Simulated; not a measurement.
# Cd_i (6-fold void) in CdS (P6_3mc), charge +1, part 2 of 2

One charge state (+1) of a self-interstitial in CdS (P6_3mc), run in a cell of 72 host atoms with 1 Cd put in.

Plane-wave PAW DFT, r2SCAN; relaxation and single points of a defect supercell at fixed charge in a uniform background.

So far: Set-up; Relaxation, r2SCAN.

### 3. Single point

Level of this step: plane-wave PAW DFT, r2SCAN; single point of a charged defect supercell on the structure relaxed with r2SCAN; PAW set soft_1.

Defect states can disperse in a cell of this size, so the energy is taken again at a 2×2×2 shifted mesh, on the relaxed structure. This run also reports how far each state near the gap is spread, and the spin density at the nuclei.

The sampling is now a 2×2×2 shifted mesh.

File qp1_M1.point/input.yaml:

```yaml
crystal:
  checkpoint: "../qp1_M1.relax.run"
  host: checkpoint
total_charge: 1
basis:
  ecutwfc: 500
  xc_grid: 2
hamiltonian:
  xc: r2scan
  pseudopotentials: { kind: paw, paw: { folder: soft_1 } }
kpoints:
  mp_grid: { grid: [2, 2, 2], shift: [0.5, 0.5, 0.5] }
magnetization:
  spin_polarized: true
  initial_magnetization: 1
  spin_locking: { lock_magnetization: hard }
scf:
  occupations: { method: fermi_dirac, width: 0.01 }
  max_iter: 60
output:
  forces: true
  eigenvalues: true
  charged_corrections:
    epsilon: [6.29, 6.29, 6.38]
    static_epsilon: [9.82, 9.82, 10.49]
    defect_position: [0.278919, 0.721081, 0.09425]
  eigenstates: { localisation: true }
  populations: true
  efg: {}
checkpoint:
  read: "../qp1_M1.relax.run"
  write: "../qp1_M1.point.run"
  compress: false
  write_wavefunctions: false
  write_every: 100000
```

The run is started by

```sh
dft run input.yaml --threads 32 --pin off --max-ram 56524MiB --backend cuda --events-out ev --progress --plain --runs-dir out --max-vram 78GiB
```

Numbers of over 12 decimals in the logs are rounded to 6 here.

The log of the run:

```text
[...]
crystal.checkpoint: the structure is that of <dir>, a `relax` run, at its step 9: its result, under r2scan at a charge of 1 e; 73 atoms read, 0 with a starting moment; crystal.structure_sha256 for this input is
Cd: output.efg is read without spin–orbit coupling, which moves field gradients at and beside such atoms by some per cent and up to a factor of two; PAW files take it under magnetization.noncollinear and magnetization.spin_orbit
[...]
Crystal: 73 atoms, lattice volume = 1829.073 Å³
Basis set: ecut = 500 eV, 46549 PW (Γ), exchange–correlation on 192×192×200 points (8 copies of the dense FFT grid, shifted against one another)
Bands: 574, of which v1, the nominal top of the filled ones, is band 478 counted from 1 (477 counted from 0)
Symmetry: 1 space group operations
[...]
k-points: 4 of 8 (time reversal used)
[...]
Stability of the state it starts from, as read at its close in the collinear treatment: not read, because the mixer in use, unlike msr1, does not test its closes by its own steps (another_mixer); its run was given moments
Starting moments: Σ|m| = 1 μB on 73 of 73 sites; this step starts from the density that it was given
[...]
SCF iter   1: F=—  HF=-338598.556932 eV  |F-HF|=—  |Δ(HF+E_count)|=         —  Δρ=3.95e-4 (↑3.95e-4 ↓3.94e-4)  dr2=1.42e-2  dr2_τ=9.73e-5  dr2_m=2.48e-4  M=1.000 μB ∫|m|=1.127 μB  β_m=1.20  ethr=1.84e-6  ⟨swp⟩=9.2  Hψ=33828  notcnv=0
[...]
SCF 1 converged in 10 iterations: F = -338598.564766 eV  dr2 = 3.20e-8
[...]
SCF converged after 10 iterations
[...]
--- Löwdin populations: 73 sites ---
  site symbol       q [e]    m [muB]
     0     Cd     18.6977     0.0006
     1     Cd     18.6988     0.0043
  [... 7 atoms left out ...]
     9     Cd     18.7301     0.0061
  [... 1 atom left out ...]
    11      S      7.1191     0.0590
  [... 2 atoms left out ...]
    14      S      7.1030     0.0396
  [... 1 atom left out ...]
    16     Cd     18.7148    -0.0002
  [... 5 atoms left out ...]
    22      S      7.1029     0.0403
  [... 12 atoms left out ...]
    35      S      7.1174     0.0590
  [... 5 atoms left out ...]
    41     Cd     18.7302     0.0061
  [... 1 atom left out ...]
    43      S      7.1192     0.0591
  [... 2 atoms left out ...]
    46      S      7.1031     0.0398
  [... 25 atoms left out ...]
    72     Cd     19.1096     0.4023
  spilling = 0.007060 (of n_electrons = 955.000000)
```

It took 21 s on 1 × NVIDIA GB200 with 32 threads of Arm Neoverse V2, shared host; peak memory 5.8 GiB.

Under r2SCAN at a 2×2×2 shifted mesh the largest force component on this structure is 0.08 eV/Å.

States next to the filling edge at the first k-point, on the run's own zero (eigenstates.tsv). The participation number counts the atoms that a state is spread over, of 73; bands count from 0.

```csv
spin,band,energy (eV),occupation,participation,largest share on,share
down,471,6.086,1.00,43.1,S48,0.04
down,472,6.117,1.00,43.5,S24,0.05
down,473,6.128,1.00,47.0,S40,0.04
down,474,6.141,1.00,43.2,S64,0.04
down,475,6.284,1.00,48.2,S55,0.03
down,476,6.332,1.00,45.1,S56,0.04
down,477,8.645,0.00,10.0,Cd73,0.28
down,478,9.348,0.00,63.3,Cd73,0.05
down,479,9.777,0.00,58.3,Cd33,0.04
down,480,9.852,0.00,57.0,Cd9,0.04
down,481,10.049,0.00,54.6,Cd41,0.04
up,472,6.110,1.00,43.6,S24,0.05
up,473,6.119,1.00,46.2,S40,0.04
up,474,6.133,1.00,42.7,S64,0.04
up,475,6.275,1.00,47.5,S55,0.04
up,476,6.324,1.00,44.3,S56,0.04
up,477,8.250,1.00,8.2,Cd73,0.31
up,478,9.302,0.00,69.3,Cd73,0.03
up,479,9.744,0.00,55.0,Cd33,0.05
up,480,9.824,0.00,56.9,Cd9,0.04
up,481,10.011,0.00,49.5,Cd41,0.04
up,482,10.171,0.00,37.8,Cd10,0.09
```

Under r2SCAN at the first k-point of a 2×2×2 shifted mesh, the highest filled state is spin up, spread over 8 of 73 atoms, and the lowest empty one, 0.40 eV above it, is spin down, spread over 10 of 73 atoms.

Valence electrons by atom (Löwdin), nearest atoms first, with the excess over far atoms of the same element, which can also hold differences between inequivalent host sites (the log counts sites from 0):

```
atom  distance from the centre (Å)  electrons  excess
Cd73                          1.15     19.110   0.412
 S44                          2.47      7.119   0.012
 S12                          2.47      7.119   0.012
 S23                          2.48      7.103  -0.004
Cd17                          2.59     18.715   0.017
Cd42                          2.60     18.730   0.032
Cd10                          2.61     18.730   0.032
 S36                          3.81      7.117   0.010
```

The largest moments in the atoms' spheres: Cd73 0.18, S36 0.05, S44 0.05, S12 0.05, S23 0.04, S47 0.04 μB.

Isotropic hyperfine couplings from the contact spin densities (Fermi contact term with core polarisation, no dipolar part), the largest:

| atom | isotope | distance from the centre (Å) | contact spin density (e/Å³) | A (MHz) |
| --- | --- | --- | --- | --- |
| Cd73 | 111Cd | 1.15 | 49.3 | -6952.1 |
| Cd33 | 111Cd | 6.40 | 2.40 | -338.6 |
| Cd57 | 111Cd | 4.90 | 2.35 | -331.2 |
| Cd25 | 111Cd | 4.90 | 2.33 | -329.4 |
| Cd21 | 111Cd | 4.86 | 0.567 | -80.0 |
| Cd45 | 111Cd | 5.67 | 0.567 | -80.0 |
| Cd13 | 111Cd | 5.67 | 0.560 | -78.9 |
| S36 | 33S | 3.81 | 1.32 | 67.3 |
| S12 | 33S | 2.47 | 1.30 | 66.2 |
| S44 | 33S | 2.47 | 1.30 | 66.0 |

From the caveats of place-levels on the r2SCAN run of this state at a 2×2×2 shifted mesh, each cut to its opening words:

- charge +1 (1 μB): it parts from the run at its places by a charge that spreads by about 2.2 Å along one vector (1.9 Å or more is wide), by the spins about the atoms, where the [...]
- charge +1 (1 μB): flagged: stability check not made

### 4. Summary of results

```json
{
  "charge": "+1",
  "total moment": "1.00 μB, locked in the input",
  "energy gained in the first finished relaxation of this state as set up": "3.27 eV, from the start as set up",
  "largest displacement from the places given at the start": "1.16 Å",
  "neighbours of Cd73": "S 2.71, S 2.71, S 2.72, Cd 2.93, Cd 2.93, Cd 2.94 Å",
  "correction by place-levels, image charge and alignment (r2SCAN)": "0.37 eV",
  "highest filled state at the first k-point": "spin up, spread over 8 of 73 atoms",
  "lowest empty state at the first k-point": "0.40 eV above it, spin down, spread over 10 of 73 atoms",
  "largest contact hyperfine coupling": "-6952 MHz (111Cd, Cd73)"
}
```

What this shows: At charge +1 the cell relaxes by 3.27 eV from its start (a figure that depends in part on that start) in its first finished relaxation; after the last one (r2SCAN) atoms stand up to 1.16 Å from the places given at the start; at the first k-point the highest filled state is spread over 8 of 73 atoms and the lowest empty one lies 0.40 eV above it. place-levels (r2SCAN) holds charge +1 at 1 μB, and puts (+2/+1) at 1.47 eV and (+1/0) at 1.70 eV (no change of the lowest state) above the valence top, with a gap of 1.63 eV. The energy fell by 3.268 eV from the randomly displaced start; against the sites as typed, Cd73 ends farthest off, by 1.16 Å, once the mean shift is taken out. Cd73 ends 1.15 Å from where it was put, so the defect's name tells the start alone. Against a neutral run at the same places, place-levels reads the difference in charge as wide (2.18 Å where it is widest against the cell, wide from 1.87 Å); the carrier so read can be that of either run. What this leaves open: r2SCAN makes the gap too small and tends to spread out bound carriers; spin–orbit coupling, which can matter with heavy atoms, is left out.

[Logs are printed without paths, hosts, clocks, repeated set-up lines and the standing remarks that a program may print on its own settings, such as how far it seeks lower states.]

[Hosts, paths, dates, database ids (printed as entryN), source tags and the programs' standing remarks are cut or masked in the printed files.]

[A defect's name tells the site on which it was built; relaxed atoms can leave that site.]

[For some hosts the program warned that the k-mesh of the response run may be too coarse for force constants and the static dielectric constant; such warnings are not shown here.]
